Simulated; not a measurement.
# MoSe2 (model structure) sheet: optical absorption

Wanted: the polarisability per area and the absorbance of a MoSe2 (model structure) sheet. The cell was made here by substitution or stacking, whether or not such a phase is known.

Calculated with an electronic-structure code; DFT, PBE, plane-wave PAW, default files, scalar-relativistic, independent-particle optical response without local fields.

**1. The structure**

The cell holds 3 atoms: 1 Mo and 2 Se. Cell: a = 3.394 Å, b = 3.394 Å, c = 30.419 Å, α = 90.0°, β = 90.0°, γ = 60.0°. All S replaced by Se in a single layer of MoS2. Vacuum lies along c. The height across the vacuum is the one that the program set for its solve, not the one typed.

Coordinates:

```cif
data_structure
_symmetry_space_group_name_H-M 'P 1'
_symmetry_Int_Tables_number 1
_cell_length_a 3.3944
_cell_length_b 3.3944
_cell_length_c 30.4194
_cell_angle_alpha 90.000
_cell_angle_beta 90.000
_cell_angle_gamma 60.000
_cell_volume 303.53
loop_
_atom_site_label
_atom_site_type_symbol
_atom_site_fract_x
_atom_site_fract_y
_atom_site_fract_z
_atom_site_occupancy
Mo1 Mo 0.66667 0.66667 0.31374 1
Se2 Se 0.00000 0.00000 0.25923 1
Se3 Se 0.00000 0.00000 0.36804 1
```

**2. Relaxation**

The structure was built or cut out here, so it is relaxed before any spectrum is computed.

This step: DFT, PBE, plane-wave PAW, default files, scalar-relativistic, relaxation.

Contents of input.yaml:

```yaml
crystal:
  lattice:
    - [3.3943956, 0.0, 0.0]
    - [1.6971978, 2.93963283, 0.0]
    - [0.0, 0.0, 19.08115]
  atoms:
    - { symbol: Mo, position: [0.66666667, 0.66666667, 0.5001731] }
    - { symbol: Se, position: [0.0, 0.0, 0.41327313] }
    - { symbol: Se, position: [0.0, 0.0, 0.58672687] }
  periodic: [true, true, false]
kpoints:
  mp_grid: { grid: [9, 9, 1] }
scf:
  occupations: { method: fermi_dirac, width: 0.05 }
hamiltonian:
  xc: pbe
  pseudopotentials: { kind: paw }
output:
  forces: true
  stress: true
relax:
  f_tol: 0.02
  max_steps: 50
  cell: {}
```

Command:

```console
$ dft run input.yaml --threads 4 --pin off --max-ram 8192MiB --backend cpu --events-out ev --progress --plain --runs-dir out
```

Numbers of over 12 decimals in the logs are rounded to 6 here.

Output:

```text
Warning: crystal.periodic: the lattice vector that does not repeat stood 0.000° off the slab's normal, 19.081 Å along it as the deck builds it. The run solves the slab on a vector along the normal, 30.419 Å long, with every atom where it was (on the deck's vector they left 15.77 Å outside them, and the widest stretch free of ions among them is 1.66 Å). A fractional position that the run reports is one of the run's ce [...]
crystal.periodic: the lattice vector that does not repeat stood 0.000° off the slab's normal, 19.081 Å along it as the deck builds it. The run solves the slab on a vector along the normal, 30.419 Å long, with every atom where it was (on the deck's vector they left 15.77 Å outside them, and the widest stretch free of ions among them is 1.66 Å). A fractional position that the run reports is one of the run's cell, which [...]
Engine: dft, aarch64-unknown-linux-gnu
Pseudopotentials: kind: paw
Pseudopotential: Mo, paw, valence charge 14, recommended cutoff 420 eV (normal), Mo.paw
Pseudopotential: Se, paw, valence charge 16, recommended cutoff 420 eV (normal), Se.paw
Functional definition: PBE
  parameter kappa = 0.804
  parameter beta = 0.066725
  exchange = pbe_x(kappa = kappa, mu = beta*pi^2/3)
  correlation = pbe_c(beta = beta)
Crystal: 3 atoms, lattice volume = 303.533 Å³
Basis set: ecut = 420 eV, 5957 PW (Γ), exchange–correlation on 48×48×432 points (8 copies of the dense FFT grid, shifted against one another)
Bands: 28, of which v1, the nominal top of the filled ones, is band 23 counted from 1 (22 counted from 0)
Symmetry: 6 space group operations
Space group: P3m1 (ITA 156), of the structure as read, at distance tolerance 6.7e-5 Å
k-points: 12 of 81 (time reversal used)
Non-local potential: Mo, projectors of the file, l = 0: 3, l = 1: 2, l = 2: 2, l = 3: 1
Non-local potential: Se, projectors of the file, l = 0: 2, l = 1: 2, l = 2: 3, l = 3: 1
PAW form: soft (Blöchl's): semilocal exchange-correlation on the pseudo side does not see the compensation charge
PAW one-centre angular grid: Mo, 590 points (default); XC on 64 Gauss nodes
PAW one-centre angular grid: Se, 590 points (default); XC on 64 Gauss nodes
Initial density: superposition of atomic densities (neutral atoms: chi_scale 0, normalization atom), corrected by the library's trained network
Initial wavefunctions: pseudopotential atomic-orbital guess
Functional: x = pbe(κ = 0.804, μ = 0.219515), c = pbe(β = 0.066725)
SCF iter   1: F=—  HF=-15896.179753 eV  |F-HF|=—  |Δ(HF+E_count)|=         —  Δρ=2.14e-3  dr2=5.90e-3  ethr=1.77e-3  ⟨swp⟩=14.2  Hψ=2259  notcnv=0
preconditioner: auto → Resta (q_TF=auto, 1.992 Å⁻¹)  ε∞=2.3  [insulator: Δε(μ)=1.256 eV  Ē_g=8.079 eV  σ=0.050 eV  W_gap=1.00  n_scr=18 (ndim 8)  ℏωp=9.0 eV  f_vac=0.768  D(μ)=0.00/eV (n_scr^D=0)  ε∞_Penn≈2.3  vacuum switching on, ρ_ref=4.7e-3 e/Å³]
SCF iter   2: F=—  HF=-15896.183887 eV  |F-HF|=—  |Δ(HF+E_count)|=   4.13e-3  Δρ=1.23e-3  dr2=2.69e-3  ethr=1.28e-5  ⟨swp⟩=3.7  Hψ=906  notcnv=0  defer=2
SCF iter   3: F=—  HF=-15896.186162 eV  |F-HF|=—  |Δ(HF+E_count)|=   2.28e-3  Δρ=9.16e-4  dr2=5.13e-3  ethr=5.84e-6  ⟨swp⟩=2.9  Hψ=547  notcnv=0  defer=2
SCF iter   4: F=—  HF=-15896.186026 eV  |F-HF|=—  |Δ(HF+E_count)|=   1.36e-4  Δρ=1.92e-4  dr2=9.71e-5  ethr=5.84e-6  ⟨swp⟩=2.7  Hψ=491  notcnv=0  defer=2
SCF iter   5: F=—  HF=-15896.186080 eV  |F-HF|=—  |Δ(HF+E_count)|=   5.37e-5  Δρ=4.68e-5  dr2=4.07e-5  ethr=2.11e-7  ⟨swp⟩=3.3  Hψ=646  notcnv=0  defer=2
SCF iter   6: F=—  HF=-15896.186078 eV  |F-HF|=—  |Δ(HF+E_count)|=   2.44e-6  Δρ=2.69e-5  dr2=1.53e-6  ethr=8.85e-8  ⟨swp⟩=2.7  Hψ=435  notcnv=0  defer=2
SCF iter   7: F=—  HF=-15896.186079 eV  |F-HF|=—  |Δ(HF+E_count)|=   1.73e-6  Δρ=5.82e-6  dr2=1.52e-7  ethr=3.34e-9  ⟨swp⟩=3.6  Hψ=764  notcnv=0  defer=2
SCF iter   8: F=-15896.186080 eV  HF=-15896.186080 eV  |F-HF|=9.50e-9  |Δ(HF+E_count)|=   1.65e-7  Δρ=3.64e-6  dr2=3.51e-8  ethr=2.17e-10  ⟨swp⟩=7.0  Hψ=1398  notcnv=0
SCF 1 converged in 8 iterations: F = -15896.186080 eV  dr2 = 3.51e-8
  greatest PAW one-centre occupation: 1.000 electrons in one spin orbital (limit 2), on the Se atom at site 2 (counted from 0), in its partial waves of l = 2
relax step   1: F+E_penalty+E_count = -15896.18607955 eV  Δ(F+E_penalty+E_count) = +0.000e0 eV  max|allowed force component| = 2.094e-1 eV/Å  Δτ_max = 0.0000 Å  P = -3.058 N/m  Ω = 303.533 Å³  fix = [c, alpha, beta]  reactions: c -0.000 N/m  (8 SCF iters, dr2 threshold 1.00e-7 eV, accepted)
Crystal: 3 atoms, lattice volume = 286.540 Å³
Basis set: ecut = 420 eV, 5705 PW (Γ), exchange–correlation on 48×48×432 points (8 copies of the dense FFT grid, shifted against one another)
Initial density: handed on by an earlier stage of this run
Initial wavefunctions: those handed on with the density
iter 1 solved again at ethr=4.51e-5 eV; its pass at ethr=3.10e-3 eV (dr2=2.07e-2 eV) is discarded
SCF iter   1: F=—  HF=-15896.227486 eV  |F-HF|=—  |Δ(HF+E_count)|=         —  Δρ=1.49e-3  dr2=2.28e-2  ethr=4.51e-5  ⟨swp⟩=3.2  Hψ=2454  notcnv=0
preconditioner: auto → Resta (q_TF=auto, 2.011 Å⁻¹)  ε∞=2.2  [insulator: Δε(μ)=1.526 eV  Ē_g=8.338 eV  σ=0.050 eV  W_gap=1.00  n_scr=18 (ndim 8)  ℏωp=9.3 eV  f_vac=0.766  D(μ)=0.00/eV (n_scr^D=0)  ε∞_Penn≈2.2  vacuum switching on, ρ_ref=5.0e-3 e/Å³]
SCF iter   2: F=—  HF=-15896.225218 eV  |F-HF|=—  |Δ(HF+E_count)|=   2.27e-3  Δρ=1.58e-3  dr2=1.60e-2  ethr=4.51e-5  ⟨swp⟩=2.9  Hψ=503  notcnv=0
SCF iter   3: F=—  HF=-15896.223728 eV  |F-HF|=—  |Δ(HF+E_count)|=   1.49e-3  Δρ=6.77e-4  dr2=4.03e-3  ethr=3.49e-5  ⟨swp⟩=2.9  Hψ=498  notcnv=0
SCF iter   4: F=—  HF=-15896.223395 eV  |F-HF|=—  |Δ(HF+E_count)|=   3.32e-4  Δρ=3.36e-4  dr2=7.82e-4  ethr=8.76e-6  ⟨swp⟩=2.0  Hψ=397  notcnv=0
SCF iter   5: F=—  HF=-15896.223430 eV  |F-HF|=—  |Δ(HF+E_count)|=   3.49e-5  Δρ=1.90e-4  dr2=8.23e-4  ethr=1.70e-6  ⟨swp⟩=3.2  Hψ=502  notcnv=0
SCF iter   6: F=—  HF=-15896.223373 eV  |F-HF|=—  |Δ(HF+E_count)|=   5.71e-5  Δρ=3.98e-5  dr2=1.38e-5  ethr=1.70e-6  ⟨swp⟩=1.9  Hψ=353  notcnv=0
SCF iter   7: F=—  HF=-15896.223363 eV  |F-HF|=—  |Δ(HF+E_count)|=   1.03e-5  Δρ=2.15e-5  dr2=2.70e-6  ethr=3.00e-8  ⟨swp⟩=3.0  Hψ=692  notcnv=0
SCF iter   8: F=—  HF=-15896.223363 eV  |F-HF|=—  |Δ(HF+E_count)|=   3.03e-7  Δρ=7.99e-6  dr2=3.33e-7  ethr=5.87e-9  ⟨swp⟩=3.5  Hψ=724  notcnv=0
SCF iter   9: F=-15896.223363 eV  HF=-15896.223363 eV  |F-HF|=1.47e-8  |Δ(HF+E_count)|=   4.52e-8  Δρ=1.57e-6  dr2=1.87e-8  ethr=6.52e-10  ⟨swp⟩=6.6  Hψ=1258  notcnv=0
SCF 2 converged in 9 iterations: F = -15896.223363 eV  dr2 = 1.87e-8
  greatest PAW one-centre occupation: 1.000 electrons in one spin orbital (limit 2), on the Se atom at site 1 (counted from 0), in its partial waves of l = 2
relax step   2: F+E_penalty+E_count = -15896.22336259 eV  Δ(F+E_penalty+E_count) = -3.728e-2 eV  max|allowed force component| = 9.017e-2 eV/Å  Δτ_max = 0.0264 Å  P = +0.830 N/m  Ω = 286.540 Å³  energy of the carried Pulay correction = +4.428e-4 eV  fix = [c, alpha, beta]  reactions: c +0.000 N/m  (9 SCF iters, dr2 threshold 3.00e-7 eV, accepted)
Crystal: 3 atoms, lattice volume = 290.747 Å³
Basis set: ecut = 420 eV, 5777 PW (Γ), exchange–correlation on 48×48×432 points (8 copies of the dense FFT grid, shifted against one another)
iter 1 solved again at ethr=3.48e-6 eV; its pass at ethr=3.10e-3 eV (dr2=1.60e-3 eV) is discarded
SCF iter   1: F=—  HF=-15896.226996 eV  |F-HF|=—  |Δ(HF+E_count)|=         —  Δρ=5.73e-4  dr2=1.44e-3  ethr=3.48e-6  ⟨swp⟩=3.8  Hψ=2394  notcnv=0
preconditioner: auto → Resta (q_TF=auto, 2.006 Å⁻¹)  ε∞=2.2  [insulator: Δε(μ)=1.431 eV  Ē_g=8.285 eV  σ=0.050 eV  W_gap=1.00  n_scr=18 (ndim 8)  ℏωp=9.2 eV  f_vac=0.768  D(μ)=0.00/eV (n_scr^D=0)  ε∞_Penn≈2.2  vacuum switching on, ρ_ref=5.0e-3 e/Å³]
SCF iter   2: F=—  HF=-15896.226679 eV  |F-HF|=—  |Δ(HF+E_count)|=   3.17e-4  Δρ=2.81e-4  dr2=4.07e-4  ethr=3.13e-6  ⟨swp⟩=2.9  Hψ=478  notcnv=0
SCF iter   3: F=—  HF=-15896.226744 eV  |F-HF|=—  |Δ(HF+E_count)|=   6.50e-5  Δρ=2.23e-4  dr2=1.15e-3  ethr=8.84e-7  ⟨swp⟩=3.4  Hψ=561  notcnv=0  recentre
SCF iter   4: F=—  HF=-15896.226652 eV  |F-HF|=—  |Δ(HF+E_count)|=   9.21e-5  Δρ=8.76e-5  dr2=2.83e-5  ethr=8.84e-7  ⟨swp⟩=2.8  Hψ=430  notcnv=0
SCF iter   5: F=—  HF=-15896.226643 eV  |F-HF|=—  |Δ(HF+E_count)|=   9.02e-6  Δρ=7.16e-5  dr2=4.57e-5  ethr=6.15e-8  ⟨swp⟩=3.3  Hψ=607  notcnv=0
SCF iter   6: F=—  HF=-15896.226638 eV  |F-HF|=—  |Δ(HF+E_count)|=   5.24e-6  Δρ=1.08e-5  dr2=5.54e-7  ethr=6.15e-8  ⟨swp⟩=2.8  Hψ=447  notcnv=0
SCF iter   7: F=-15896.226638 eV  HF=-15896.226638 eV  |F-HF|=5.92e-8  |Δ(HF+E_count)|=   1.46e-8  Δρ=3.24e-6  dr2=3.44e-8  ethr=6.52e-10  ⟨swp⟩=7.2  Hψ=1476  notcnv=0
SCF 3 converged in 7 iterations: F = -15896.226638 eV  dr2 = 3.44e-8
relax step   3: F+E_penalty+E_count = -15896.22663793 eV  Δ(F+E_penalty+E_count) = -3.275e-3 eV  max|allowed force component| = 8.875e-2 eV/Å  Δτ_max = 0.0169 Å  P = +0.045 N/m  Ω = 290.747 Å³  energy of the carried Pulay correction = +3.308e-4 eV  fix = [c, alpha, beta]  reactions: c +0.000 N/m  (7 SCF iters, dr2 threshold 3.00e-7 eV, accepted)
[...]
relax step   4: F+E_penalty+E_count = -15896.22698000 eV  Δ(F+E_penalty+E_count) = -3.421e-4 eV  max|allowed force component| = 2.371e-2 eV/Å  Δτ_max = 0.0068 Å  P = -0.081 N/m  Ω = 290.502 Å³  energy of the carried Pulay correction = +3.373e-4 eV  fix = [c, alpha, beta]  reactions: c -0.000 N/m  (7 SCF iters, dr2 threshold 3.00e-7 eV, accepted)
[...]
relax step   5: F+E_penalty+E_count = -15896.22702389 eV  Δ(F+E_penalty+E_count) = -4.389e-5 eV  max|allowed force component| = 3.140e-4 eV/Å  Δτ_max = 0.0011 Å  P = -0.000 N/m  Ω = 290.347 Å³  energy of the carried Pulay correction = +3.414e-4 eV  fix = [c, alpha, beta]  reactions: c -0.000 N/m  (4 SCF iters, dr2 threshold 3.51e-8 eV, accepted)
Initial wavefunctions: pseudopotential atomic-orbital guess (no wavefunctions were taken with the density)
iter 1 solved again at ethr=4.89e-7 eV; its pass at ethr=3.10e-3 eV (dr2=2.25e-4 eV) is discarded
SCF iter   1: F=—  HF=-15896.226681 eV  |F-HF|=—  |Δ(HF+E_count)|=         —  Δρ=2.65e-5  dr2=3.37e-7  ethr=4.89e-7  ⟨swp⟩=5.6  Hψ=3563  notcnv=0
eigensolver tolerance schedule: the retry pair's looser diagonalisation over-reported the residual by 667.52 of it (diagonalisation noise at 0.12 of the residual, at the tolerance the schedule requests for it); recorded, not acted on — ethr = c·dr2/N_el stays at c = 1.0e-1
preconditioner: auto → Resta (q_TF=auto, 2.007 Å⁻¹)  ε∞=2.2  [insulator: Δε(μ)=1.449 eV  Ē_g=8.282 eV  σ=0.050 eV  W_gap=1.00  n_scr=18 (ndim 8)  ℏωp=9.2 eV  f_vac=0.767  D(μ)=0.00/eV (n_scr^D=0)  ε∞_Penn≈2.2  vacuum switching on, ρ_ref=5.0e-3 e/Å³]
SCF iter   2: F=—  HF=-15896.226668 eV  |F-HF|=—  |Δ(HF+E_count)|=   1.26e-5  Δρ=1.35e-5  dr2=1.66e-7  ethr=7.32e-10  ⟨swp⟩=4.9  Hψ=915  notcnv=0
SCF iter   3: F=—  HF=-15896.226668 eV  |F-HF|=—  |Δ(HF+E_count)|=   9.87e-8  Δρ=6.67e-6  dr2=5.60e-7  ethr=3.60e-10  ⟨swp⟩=2.9  Hψ=493  notcnv=0  recentre
SCF iter   4: F=—  HF=-15896.226668 eV  |F-HF|=—  |Δ(HF+E_count)|=   3.23e-8  Δρ=2.63e-6  dr2=1.29e-8  ethr=3.60e-10  ⟨swp⟩=3.0  Hψ=449  notcnv=0
SCF iter   5: F=—  HF=-15896.226668 eV  |F-HF|=—  |Δ(HF+E_count)|=   3.95e-9  Δρ=4.53e-7  dr2=8.28e-10  ethr=2.80e-11  ⟨swp⟩=3.0  Hψ=649  notcnv=0
SCF iter   6: F=—  HF=-15896.226668 eV  |F-HF|=—  |Δ(HF+E_count)|=  3.51e-10  Δρ=3.71e-7  dr2=7.23e-10  ethr=1.80e-12  ⟨swp⟩=3.8  Hψ=619  notcnv=0
SCF iter   7: F=—  HF=-15896.226668 eV  |F-HF|=—  |Δ(HF+E_count)|=  2.22e-10  Δρ=1.16e-7  dr2=7.89e-11  ethr=1.57e-12  ⟨swp⟩=1.8  Hψ=410  notcnv=0
SCF iter   8: F=-15896.226668 eV  HF=-15896.226668 eV  |F-HF|=2.18e-11  |Δ(HF+E_count)|=  1.49e-10  Δρ=3.24e-8  dr2=1.11e-11  ethr=1.00e-12  ⟨swp⟩=8.2  Hψ=2134  notcnv=0
SCF 6 converged in 8 iterations: F = -15896.226668 eV  dr2 = 1.11e-11
relax step   6: F+E_penalty+E_count = -15896.22666836 eV  Δ(F+E_penalty+E_count) = +3.555e-4 eV  max|allowed force component| = 3.232e-4 eV/Å  Δτ_max = 0.0000 Å  P = +0.001 N/m  Ω = 290.347 Å³  fix = [c, alpha, beta]  reactions: c +0.000 N/m  stress off target by 8.50e-4 N/m on what of the cell is left free  SCF on the basis re-selected at this cell (its energy is not comparable with the rows above)  (8 SCF iters)
basis re-selected at this cell: Δ(F+E_penalty+E_count) = +3.555e-4 eV, ΔP = +0.001 N/m vs the last step (what re-selecting the basis moved, of the pressure what is left beyond the Pulay correction that the steps carried, after the strain that the cell walked since its last selection, with what the two solves' SCF thresholds leave and, on support functions, any second-order correction that the steps lacked; it is no m [...]
SCF converged after 8 iterations
Free energy (F): -15896.226668 eV
Harris-Foulkes:  -15896.226668 eV  (|F-HF|=2.18e-11)
Internal energy: -15896.226668 eV  (E = F + TS)
E sigma→0 (E₀):  -15896.226668 eV
Entropy (-TS):   -0.000000 eV (-0.000 meV/atom)
Fermi energy:    -4.596164 eV
--- Per-component energies (eV) ---
  E_band       = -1611.334933
  E_kinetic    = 678.048078
  E_local      = -124058.407251  (includes V_loc(G=0)·N_el)
  E_nonlocal   = -1047.948339
  E_hartree    = 61474.639118
  E_xc         = -392.172209
  E_vxc        = -425.729804  (∫ρ·V_xc dr)
  E_paw        = -7024.175997  (= ΣΔE_a)
  E_vpaw       = 293.424816  (= ΣTr[D̂ρ^β])
  E_aug_tail   = -0.001127  (compensation charges beyond the density's cutoff)
  E_ewald      = 54473.791061
  E_smearing   = -0.000000  (= −TS)
  E_closure    = -0.000000  (closes the sum)
  Σ components = -15896.226668   (vs F -15896.226668, Δ=0.00e0)
--- Forces (eV/Å), atoms counted from 1 ---
  atom   1  Mo    -0.00000000    -0.00000000    -0.00032346
  atom   2  Se     0.00000000     0.00000000     0.00024003
  atom   3  Se     0.00000000     0.00000000     0.00008266
  max |Σ_I F_I| component: 7.65e-7 eV/Å
--- 2D stress c σ (N/m, compression-positive) ---
        0.000850       0.000000       0.000000
       -0.000000       0.000850      -0.000000
        0.000000      -0.000000       0.000000
  P = ½ c Tr σ = 0.0008 N/m
--- Relaxed structure (5 steps of the walk, 5 accepted, 1 SCFs on fresh bases) ---
  F+E_penalty+E_count = -15896.22666836 eV   max|allowed force component| = 3.232e-4 eV/Å   (the final SCF, on the basis selected at the relaxed cell)
  cell:  # Å, volume = 290.3471 Å³
    - [3.319848, 0, 0]
    - [1.659924, 2.875073, 0]
    - [0, 0, 30.419393662002]
  atoms:
    - { symbol: Mo, position: [0.666667, 0.666667, 0.313671] }
    - { symbol: Se, position: [-5.659360386251371e-19, 3.7007434016308455e-17, 0.258807] }
    - { symbol: Se, position: [6.616012501899331e-19, 3.700743401630845e-17, 0.368534] }
```

Run time: 13 s. Hardware: 4 threads of Arm Neoverse V2, shared host; peak memory 0.56 GiB.

With the open boundary the program solves in a cell lengthened to 30.4 Å along the normal; volumes below are of that cell.

The steps of the relaxation:

```csv
step,energy less that of the first step (eV),largest force component (eV/Å),volume (Å³)
1,0.0000,0.2094,303.53
2,-0.0373,0.0902,286.54
3,-0.0406,0.0887,290.75
4,-0.0409,0.0237,290.50
5,-0.0409,0.0003,290.35
6*,-0.0406,0.0003,290.35
```

Relaxation steps marked * repeat the geometry before them on a plane-wave basis chosen anew for their cell, so energy and pressure can jump there.

The run keeps the 6 symmetry operations that it works with, so distortions that break them were not tested.

```csv
cell as run,before,after,change
a (Å),3.394,3.320,-2.2 %
b (Å),3.394,3.320,-2.2 %
```

The atoms that moved most (Å, along periodic axes as changes of fractional coordinates times the final cell, across vacuum about the mean position):

```csv
atom,dx,dy,dz,length
Se3,0.000,0.000,0.015,0.015
Se2,0.000,0.000,-0.013,0.013
```

Final coordinates:

```xyz
3
Lattice="3.3198 0.0000 0.0000 1.6599 2.8751 0.0000 0.0000 0.0000 30.4194" Properties=species:S:1:pos:R:3
Mo    3.3198    1.9167    9.5417
Se    0.0000    0.0000    7.8727
Se    0.0000    0.0000   11.2106
```

The relaxation ends with a largest force component of 3.2e-4 eV/Å.

(Continued in part 2 of 2.)

[Logs are printed without paths, hosts, clocks, repeated set-up lines and the standing remarks that a program may print on its own settings, such as how far it seeks lower states.]

[Hosts, paths, dates, database ids (printed as entryN), source tags and the programs' standing remarks are cut or masked in the printed files.]
